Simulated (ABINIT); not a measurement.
# Calculated records

```xyz
1
Lattice="0.000 2.028 2.028 2.028 0.000 2.028 2.028 2.028 0.000" Properties=species:S:1:pos:R:3 pbc="T T T" subject="Ag (Silver): phonons and their coupling to the electrons" method="DFT PBEsol, scalar-relativistic, plane waves, PseudoDojo norm-conserving pseudopotentials" program="ABINIT 10.8.3" settings_of_one_run="cutoff 37 Ha, 12×12×12 k-mesh, nonlocal form Legendre, Gaussian occupations, smearing width 0.01 Ha, tolvrs 1.00e-10, 4×4×4 q-mesh" notes="The program’s warnings: ASR/=0 not allowed with q/=0 => ASR reset to 0 locally 
. The base run prints -2.0 GPa, mostly the error of a finite basis; the relaxation, with a smoothed and higher cutoff, had brought the cell to rest. An error of this size shows a cutoff that is short for these files. These are harmonic frequencies at zero temperature: anharmonic shifts and linewidths and thermal expansion are left out. In a metal the frequencies hang on the k mesh and the smearing, most of all near Kohn anomalies." space_group_after_relaxation="Fm-3m" volume_per_atom="16.7 Å³" q_mesh="4×4×4" lowest_mode_on_the_q_mesh_acoustic_ones_at_the_zone_centre_apart="53.6 cm⁻¹" zero_point_energy_per_atom="21.3 meV" heat_capacity_at_300_k="24.3 J/(mol atoms K)" vibrational_entropy_at_300_k="41.6 J/(mol atoms K)" electron_phonon_coupling_constant="0.127" logarithmic_mean_frequency_weighted_by_the_coupling="156 K" density_of_states_at_the_fermi_level="0.265 states/eV/cell" imaginary_modes_on_the_q_mesh="none"
Ag    0.000    0.000    0.000
```

Wall times in the study that this comes from, which may hold more runs than are used here (ABINIT, PBEsol, Ag, 1 atom), on shared hosts:

| run | k-mesh | cutoff | q-mesh | hardware | runs | wall time |
| --- | --- | --- | --- | --- | --- | --- |
| single point | 8×8×8 | 37 Ha | – | 8 MPI ranks of AMD EPYC 7B13 (Zen 3) | 1 | 3.6 s |
| relax cell and atoms | 12×12×12 | 46 Ha | – | 8 MPI ranks of AMD EPYC 7B13 (Zen 3) | 1 | 37 s |
| single point | 12×12×12 | 37 Ha | – | 8 MPI ranks of AMD EPYC 7B13 (Zen 3) | 1 | 6.9 s |
| zone-centre linear response | 12×12×12 | 37 Ha | – | 8 MPI ranks of AMD EPYC 7B13 (Zen 3) | 1 | 19 s |
| phonons by linear response | 12×12×12 | 37 Ha | 4×4×4 | 8 MPI ranks of AMD EPYC 7B13 (Zen 3) | 1 | 21 min |
| phonon dispersion | 12×12×12 | 37 Ha | 4×4×4 | 1 thread of AMD EPYC 7B13 (Zen 3) | 1 | 0.7 s |
| phonon density of states | 12×12×12 | 37 Ha | 4×4×4 | 1 thread of AMD EPYC 7B13 (Zen 3) | 1 | 0.79 s |
| non-self-consistent bands | 24×24×24 | 37 Ha | – | 8 MPI ranks of AMD EPYC 7B13 (Zen 3) | 1 | 19 s |
| electron-phonon coupling | 24×24×24 | 37 Ha | 4×4×4 | 8 MPI ranks of AMD EPYC 7B13 (Zen 3) | 3 | 39 s to 2 min each |

Each time is that of one step. Some steps read the files of earlier runs, which need not all be listed here.

[Host names and launcher messages were left out of these logs when they were recorded.]

[Logs are printed without paths, hosts, clocks, repeated set-up lines and the standing remarks that a program may print on its own settings, such as how far it seeks lower states.]

[Hosts, paths, dates, database ids (printed as entryN), source tags and the programs' standing remarks are cut or masked in the printed files.]
